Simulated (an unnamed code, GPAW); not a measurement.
## Second-order optical response of WO2 (model structure)

Wanted: χ(2) of WO2 (model structure) below and across the gap. The structure is a model built here, which may or may not match a known phase. The cell is first relaxed with the unnamed code.

Method: DFT, PBE, plane-wave PAW (GPAW data sets), scalar-relativistic, independent-particle second-harmonic generation, in GPAW 26.7.0.

### Step 1. The structure

The cell holds 3 atoms: 1 W and 2 O. Its edges and angles: a = 2.562 Å, b = 2.562 Å, c = 28.879 Å, α = 90.0°, β = 90.0°, γ = 60.0°. All S replaced by O in a single layer of WS2. Vacuum lies along c. The height across the vacuum is the one that the program set for its solve, not the one typed.

### Step 2. Relaxation

The structure was built or cut out here, so it is relaxed before any spectrum is computed.

This step: DFT, PBE, plane-wave PAW, default files, scalar-relativistic, relaxation (unnamed code).

The input, input.yaml:

```yaml
crystal:
  lattice:
    - [2.5620548415, 0.0, 0.0]
    - [1.2810274208, 2.2188045787, 0.0]
    - [0.0, 0.0, 19.130357]
  atoms:
    - { symbol: W, position: [0.3333333333, 0.3333333333, 0.49920279] }
    - { symbol: O, position: [0.0, 0.0, 0.56637692] }
    - { symbol: O, position: [0.0, 0.0, 0.43362308] }
  periodic: [true, true, false]
kpoints:
  mp_grid: { grid: [10, 10, 1] }
scf:
  occupations: { method: fermi_dirac, width: 0.05 }
hamiltonian:
  xc: pbe
output:
  forces: true
  stress: true
  write_density: true
  write_potential: true
  elf: true
  volumetric_format: npy
relax:
  f_tol: 0.02
  max_steps: 50
  cell: {}
```

Launch:

```bash
$ dft run input.yaml --threads 1 --pin off --max-ram 4096MiB --backend cpu --events-out ev --progress --plain --runs-dir out
```

Numbers of over 12 decimals in the logs are rounded to 6 here.

The program printed:

```text
[...]
cell:  # Å, volume = 200.8802 Å³
    - [2.834068, -3.1932388280778745e-11, 0]
    - [1.417034, 2.454375, 0]
    - [0, 0, 28.879257]
  atoms:
    - { symbol: W, position: [0.333333, 0.333333, 0.331037] }
    - { symbol: O, position: [-2.4671622769088898e-17, -1.1307827102902979e-17, 0.373828] }
    - { symbol: O, position: [-2.4671622769088898e-17, -1.1307827102902979e-17, 0.288245] }
[key lines of the parts left out:]
SCF converged after 9 iterations
Free energy (F): -11520.520364 eV
Fermi energy:    -5.574948 eV
P = ½ c Tr σ = 0.0322 N/m
```

The job ended after 55 s (1 thread of Arm Neoverse V1, shared host; peak memory 0.38 GiB).

With the open boundary the program solves in a cell lengthened to 28.9 Å along the normal; volumes below are of that cell.

Relaxation path:

```
step  energy less that of the first step (eV)  largest force component (eV/Å)  volume (Å³)
   1                                   0.0000                          2.5776       164.17
   2                                  -1.3692                          0.6048       180.68
   3                                  -1.7375                          0.2018       194.12
   4                                  -1.7556                          0.0575       197.83
   5                                  -1.7556                          0.0110       198.31
  6*                                  -1.8556                          0.0277       198.31
   7                                  -1.8601                          0.0023       200.55
   8                                  -1.8599                          0.0033       200.88
  9*                                  -1.8621                          0.0038       200.88
```

Relaxation steps marked * repeat the geometry before them on a plane-wave basis chosen anew for their cell, so energy and pressure can jump there.

Forces are held to the 6 operations that the run works with; a distortion that breaks them can't arise in this run.

| cell as run | before | after | change |
| --- | --- | --- | --- |
| a (Å) | 2.562 | 2.834 | +10.6 % |
| b (Å) | 2.562 | 2.834 | +10.6 % |

The atoms that moved most (Å, along periodic axes as changes of fractional coordinates times the final cell, across vacuum about the mean position):

```csv
atom,dx,dy,dz,length
O2,0.000,0.000,-0.039,0.039
O3,0.000,0.000,0.029,0.029
W1,0.000,0.000,0.010,0.010
```

The relaxed structure:

```xyz
3
Lattice="2.8341 0.0000 0.0000 1.4170 2.4544 0.0000 0.0000 0.0000 28.8793" Properties=species:S:1:pos:R:3
W     1.4170    0.8181    9.5601
O     0.0000    0.0000   10.7959
O     0.0000    0.0000    8.3243
```

The relaxation ends with a largest force component of 0.0038 eV/Å.

### Step 3. Ground state

First the ground state: is it a metal or has it a gap?

This step: DFT, PBE, plane-wave PAW (GPAW data sets), scalar-relativistic, ground state (GPAW 26.7.0).

The cell differs from the one that the last finished run ended in (c 28.879 → 19.130 Å).

The input, gs.py:

```python
from ase import Atoms
from ase.dft.bandgap import bandgap
from gpaw import GPAW, PW, FermiDirac

atoms = Atoms(['W', 'O', 'O'],
              cell=[[2.834068025802, 0.000000000000, 0.000000000000],
                    [1.417034012901, 2.454374906398, 0.000000000000],
                    [0.000000000000, 0.000000000000, 19.130357000000]],
              scaled_positions=[[0.333333333333, 0.333333333333, 0.500000000000],
                                [1.000000000000, 1.000000000000, 0.564597980800],
                                [1.000000000000, 1.000000000000, 0.435402019200]],
              pbc=[True, True, False])
atoms.calc = GPAW(mode=PW(450), xc='PBE', kpts={'size': (9, 9, 1), 'gamma': True},
                  occupations=FermiDirac(0.05), maxiter=150, txt='gs.txt')
print('energy (eV)', atoms.get_potential_energy())
print('Fermi level (eV)', atoms.calc.get_fermi_level())
print('valence electrons', atoms.calc.get_number_of_electrons())
print('gap (eV)', bandgap(atoms.calc, output=None)[0])
print('direct gap (eV)', bandgap(atoms.calc, direct=True, output=None)[0])
atoms.calc.write('gs.gpw')
```

Launch:

```bash
$ OMP_NUM_THREADS=1 python gs.py
```

The program printed:

```text
__  _  _
 | _ |_)|_||  |
 |__||  | ||/\| - 26.7.0

Versions:
  Python: 3.12.14
  ASE:    3.29.0
  Numpy:  2.5.5
  Scipy:  1.18.1
  Libxc:  7.0.0

Input parameters:
  mode=PW(ecut=450.000000),
  kpts=MonkhorstPack(size=(9, 9, 1), gamma=True),
  maxiter=150,
  occupations=Occupations(name='fermi-dirac', width=0.05, fixmagmom=False),
  xc=XC(name='PBE')

Diagonalizing LCAO Hamiltonian
Converting LCAO to pw mode

[...]
|         18 |         3.466 |     0.000 |
|         19 |         3.467 |     0.000 |

Gap: 1.354 eV
Transition (v -> c):
  (s=0, k=0, n=12, [0.00, 0.00, 0.00]) -> (s=0, k=4, n=13, [0.33, -0.33, 0.00])
Direct/indirect transitions are different
Direct gap: 1.896 eV
Transition at: (s=0, k=0, n=12, [0.00, 0.00, 0.00])
vacuum-level: 3.890  # V

--- standard output ---
energy (eV) -26.008878
Fermi level (eV) -1.763051
valence electrons 26.0
gap (eV) 1.354364
direct gap (eV) 1.895607
[key lines of the parts left out:]
Converged in 14 steps
Free energy:     -26.008878
dipole moment: (4.257296, -16.036934, 0.000023)  # |e|*Ang
```

This step gave:

```
energy                 : -26.01 eV
Fermi energy           : -1.763 eV
gap on the k-mesh      : 1.354 eV
direct gap on the mesh : 1.896 eV
electrons              : 26
```

There is a gap, 1.35 eV on this mesh (points off the mesh can give less).

### Step 4. Momentum matrix elements

Second-order sums need momentum matrix elements between all pairs of bands on a mesh that isn't folded by the point group.

This step: DFT, PBE, plane-wave PAW (GPAW data sets), scalar-relativistic, bands at fixed density, momentum matrix elements (GPAW 26.7.0).

The input, nlo.py:

```python
from ase.dft.bandgap import bandgap
from gpaw import GPAW, FermiDirac
from gpaw.nlopt.matrixel import make_nlodata

calc = GPAW('gs.gpw').fixed_density(kpts={'size': (24, 24, 1), 'gamma': True}, nbands=32, convergence={'bands': 26},
                                    occupations=FermiDirac(0.001), symmetry={'point_group': False, 'time_reversal': True}, txt='nlo.txt')
print('gap (eV)', bandgap(calc, output=None)[0])
print('direct gap (eV)', bandgap(calc, direct=True, output=None)[0])
print('top band over the Fermi level (eV)', min(calc.get_eigenvalues(kpt=k)[25] for k in range(len(calc.get_ibz_k_points()))) - calc.get_fermi_level())
calc.write('nlo.gpw', mode='all')
make_nlodata('nlo.gpw', ni=0, nf=26).write('mml.npz')
```

Launch:

```bash
$ OMP_NUM_THREADS=1 python nlo.py
```

The program printed:

```text
Diagonalizing LCAO Hamiltonian
Converting LCAO to pw mode
convergence criteria:
- Maximum integral of absolute [eigenst]ate change: 4e-08 eV^2 / valence electron
maximum number of iterations: 150

SCF iterations
|iter     |      energy | eigst |  dens |
|iter:   1||             | +2.45 |       |
|iter:   2||             | +1.02 |       |
|iter:   3||             | -0.74 |       |
[...]
|iter:   7||             | -6.44 |       |
|iter:   8||             | -7.37 |       |
|iter:   9||             | -7.97c|       |
SCF steps: 9
  __  _  _
 | _ |_)|_||  |
[...]
Python: 3.12.14
  ASE:    3.29.0
  Numpy:  2.5.5
  Scipy:  1.18.1
  Libxc:  7.0.0

Input parameters:
  mode=PW(ecut=450.000000),
  convergence={'bands': 26},
  gpts=array([14, 14, 96]),
  kpts=MonkhorstPack(size=(24, 24, 1), gamma=True),
  maxiter=150,
  nbands=32,
  occupations=Occupations(name='fermi-dirac', width=0.001, fixmagmom=False),
  parallel={},
  symmetry=Symmetry(point_group=False),
  xc=XC(name='PBE')

--- standard output ---
gap (eV) 1.354364
direct gap (eV) 1.895607
top band over the Fermi level (eV) 11.382272
Calculating momentum matrix elements for spin channel 0.
```

### Step 5. Second-harmonic generation

χ(2) couples two photons to one and vanishes in a crystal with a centre of inversion.

This step: DFT, PBE, plane-wave PAW (GPAW data sets), scalar-relativistic, independent-particle second-harmonic generation (GPAW 26.7.0).

The input, shg.py:

```python
import numpy as np
from gpaw.mpi import world
from gpaw.nlopt.basic import NLOData
from gpaw.nlopt.shg import get_shg

nlodata = NLOData.load('mml.npz', comm=world)
w = np.linspace(0.05, 6, 121)
for pol in ['xxy', 'xxz', 'zxx', 'zzz']:
    x = get_shg(nlodata, freqs=w, eta=0.1, pol=pol, eshift=0.5, gauge='lg', out_name=f'shg_{pol}.npy')
    np.savetxt(f'shg_{pol}.txt', np.c_[w, x[1].real * 1e12, x[1].imag * 1e12], fmt='%.5g', header='eV, Re and Im chi(2) in pm/V')
```

Launch:

```bash
$ OMP_NUM_THREADS=1 python shg.py
```

The program printed:

```text

--- standard output ---
Calculating SHG spectrum (in 1 cores).
Calculation in the lg gauge for element xxy.

Calculating SHG spectrum (in 1 cores).
Calculation in the lg gauge for element xxz.

Calculating SHG spectrum (in 1 cores).
Calculation in the lg gauge for element zxx.

Calculating SHG spectrum (in 1 cores).
Calculation in the lg gauge for element zzz.
```

Read-outs, printed or worked out from the files:

| Quantity | Value |
| --- | --- |
| largest chi(2) component at low energy | 51.09 nm pm/V |
| largest chi(2) at a resonance | 223.0 nm pm/V |

|χ(2)(−2ω;ω,ω)| against pump photon energy; values in nm pm/V:

```csv
pump photon energy (eV),xxy,xxz,zxx,zzz
0.25,52.6,6.1e-6,3.6e-6,5.9e-8
0.50,57.8,6.4e-6,3.6e-6,5.7e-8
0.75,69.4,7.0e-6,3.7e-6,5.3e-8
1.00,96.7,8.2e-6,3.8e-6,4.6e-8
1.25,146,1.0e-5,3.9e-6,3.7e-8
1.50,114,1.3e-5,4.1e-6,1.3e-8
1.75,152,2.6e-5,4.4e-6,6.1e-8
2.00,155,3.5e-5,4.8e-6,1.0e-7
2.25,133,2.0e-5,5.1e-6,4.0e-8
2.50,96.3,2.9e-5,5.5e-6,2.7e-7
2.75,82.8,1.6e-5,5.7e-6,7.2e-7
3.00,63.8,8.1e-6,8.0e-6,3.8e-7
3.25,144,1.1e-5,1.5e-5,4.6e-6
3.50,218,8.5e-6,2.1e-5,4.1e-6
3.75,92.9,4.7e-6,3.1e-5,2.9e-6
4.00,149,4.4e-6,2.6e-5,5.3e-6
4.25,91.3,6.6e-7,2.3e-5,8.4e-6
4.50,98.7,2.7e-6,8.6e-6,5.5e-6
4.75,86.1,4.7e-6,1.5e-5,1.6e-6
5.00,98.8,9.9e-6,3.1e-5,4.9e-6
5.25,82.7,8.4e-6,3.1e-5,2.5e-6
5.50,42.8,2.6e-6,1.5e-5,1.1e-6
5.75,34.2,2.3e-6,1.3e-5,1.8e-6
6.00,27.5,1.5e-6,4.2e-6,2.2e-6
```

### Step 6. Shift current

Without inversion, absorption moves charge within the cell, which gives a direct current under uniform light.

This step: DFT, PBE, plane-wave PAW (GPAW data sets), scalar-relativistic, independent-particle shift current (GPAW 26.7.0).

The input, shift.py:

```python
import numpy as np
from ase.units import Ha
from gpaw.mpi import world
from gpaw.nlopt.basic import NLOData
from gpaw.nlopt.shift import get_shift

nlodata = NLOData.load('mml.npz', comm=world)
w = np.linspace(0.0, 8, 121)
for pol in ['xxy', 'xxz', 'zxx', 'zzz']:
    x = get_shift(nlodata, freqs=w, eta=0.1, pol=pol, eshift=0.5 / Ha, Etol=0.01, out_name=f'shift_{pol}.npy')
    np.savetxt(f'shift_{pol}.txt', np.c_[w, x[1].real * 1e6], fmt='%.5g', header='eV, sigma in uA/V^2')
```

Launch:

```bash
$ OMP_NUM_THREADS=1 python shift.py
```

The program printed:

```text

--- standard output ---
Calculating shift current (in 1 cores).
Calculation for element xxy.

Calculating shift current (in 1 cores).
Calculation for element xxz.

Calculating shift current (in 1 cores).
Calculation for element zxx.

Calculating shift current (in 1 cores).
Calculation for element zzz.
```

Numbers from this step:

```
largest shift conductivity in size : 11.09 nm uA/V²
```

Table of shift-current conductivity by photon energy; values in nm uA/V²:

| photon energy (eV) | xxy | xxz | zxx | zzz |
| --- | --- | --- | --- | --- |
| 0.0 | 0 | 0 | 0 | 0 |
| 0.5 | -0.00632 | 1.2e-9 | 2.1e-9 | -2.2e-10 |
| 1.0 | -0.0120 | 2.6e-9 | 4.8e-9 | -4.1e-10 |
| 1.5 | -0.0123 | 4.6e-9 | 9.1e-9 | -6.0e-10 |
| 2.0 | 0.0410 | 9.4e-9 | 2.0e-8 | -8.1e-10 |
| 2.5 | 2.36 | 3.9e-8 | 1.4e-7 | -9.1e-10 |
| 3.0 | -0.0397 | 4.4e-8 | 8.3e-8 | -1.4e-9 |
| 3.5 | -4.81 | 2.8e-7 | 5.2e-7 | 2.4e-10 |
| 4.0 | -6.88 | 9.7e-7 | 1.7e-6 | 2.8e-9 |
| 4.5 | -3.57 | -6.8e-7 | -1.5e-6 | -2.2e-10 |
| 5.0 | -1.35 | -4.6e-7 | -5.9e-7 | -2.3e-8 |
| 5.5 | -10.0 | -8.1e-8 | -5.5e-7 | -9.5e-9 |
| 6.0 | -1.39 | 2.5e-7 | 4.2e-7 | -3.7e-8 |
| 6.5 | -10.4 | 5.6e-7 | 9.0e-7 | -1.9e-7 |
| 7.0 | -6.48 | -5.2e-7 | -2.5e-7 | -5.3e-7 |
| 7.5 | -1.94 | -5.6e-8 | 7.9e-7 | 4.2e-7 |
| 8.0 | -2.23 | -7.7e-7 | -7.7e-8 | 1.6e-7 |

### Step 7. Broadening in the shift current, 0.2 eV

Only the lines' width or shape changes, not the transitions.

The input, shift.py:

```python
import numpy as np
from ase.units import Ha
from gpaw.mpi import world
from gpaw.nlopt.basic import NLOData
from gpaw.nlopt.shift import get_shift

nlodata = NLOData.load('mml.npz', comm=world)
w = np.linspace(0.0, 8, 121)
for pol in ['xxy', 'xxz']:
    x = get_shift(nlodata, freqs=w, eta=0.2, pol=pol, eshift=0.5 / Ha, Etol=0.01, out_name=f'shift_{pol}.npy')
    np.savetxt(f'shift_{pol}.txt', np.c_[w, x[1].real * 1e6], fmt='%.5g', header='eV, sigma in uA/V^2')
```

Launch:

```bash
$ OMP_NUM_THREADS=1 python shift.py
```

The program printed:

```text

--- standard output ---
Calculating shift current (in 1 cores).
Calculation for element xxy.

Calculating shift current (in 1 cores).
Calculation for element xxz.
```

Numbers from this step:

| Property | Result |
| --- | --- |
| largest shift conductivity in size | 8.031 nm uA/V² |

Table of shift-current conductivity by photon energy; values in nm uA/V²:

```
photon energy (eV)       xxy      xxz
              0.00         0        0
              0.25  -0.00635   1.2e-9
              0.50   -0.0127   2.5e-9
              0.75   -0.0187   3.5e-9
              1.00   -0.0242   5.2e-9
              1.25   -0.0277   7.2e-9
              1.50   -0.0258   9.1e-9
              1.75  -0.00819   1.3e-8
              2.00    0.0623   1.8e-8
              2.25     0.376   3.0e-8
              2.50      1.24   4.7e-8
              2.75     0.636   6.5e-8
              3.00    -0.372   8.6e-8
              3.25     -1.62   1.6e-7
              3.50     -4.17   3.7e-7
              3.75     -5.12   9.7e-7
              4.00     -5.26   9.0e-7
              4.25     -3.87   3.3e-7
              4.50     -3.15  -2.9e-7
              4.75     -1.90  -5.4e-7
              5.00     -2.07  -1.2e-7
              5.25     -3.92   1.4e-6
              5.50     -6.97   3.5e-7
              5.75     -4.09   2.7e-7
              6.00     -2.64   3.8e-7
              6.25     -4.90   5.0e-7
              6.50     -7.95   4.8e-7
              6.75     -6.28   1.6e-7
              7.00     -5.26  -2.9e-7
              7.25     -3.22  -2.3e-7
              7.50     -2.31  -1.4e-7
              7.75     -1.95  -2.2e-7
              8.00     -1.55  -4.8e-7
```

### Step 8. What came out

* largest chi(2) component at low energy (second-harmonic generation, xxy, scissors 0.5 eV): 51.1 nm pm/V
* largest shift conductivity in size (shift current, scissors 0.5 eV): 11.1 nm uA/V²
* largest shift conductivity in size (broadening in the shift current, 0.2 eV, scissors 0.5 eV): 8.03 nm uA/V²

The largest component at low energy is 51.1 nm pm/V with a scissors shift of 0.5 eV; the highest resonance of the components run reaches 223 nm pm/V on the program's fine grid, a height that hangs on mesh and broadening. Heights and fine structure depend on the k-mesh and the broadening typed. These are independent-particle sums without local fields or excitons; the scissors shift is typed, and χ(2) falls as the gap grows. The scripts print values over the cell's volume; the tables give them times the cell height, 1.91 nm. Spin-orbit coupling is left out although heavy atoms are present.

[Machine, clock and banner lines and Python warnings are left out of the logs.]

[Logs are printed without paths, hosts, clocks, repeated set-up lines and the standing remarks that a program may print on its own settings, such as how far it seeks lower states.]

[Hosts, paths, dates, database ids (printed as entryN), source tags and the programs' standing remarks are cut or masked in the printed files.]
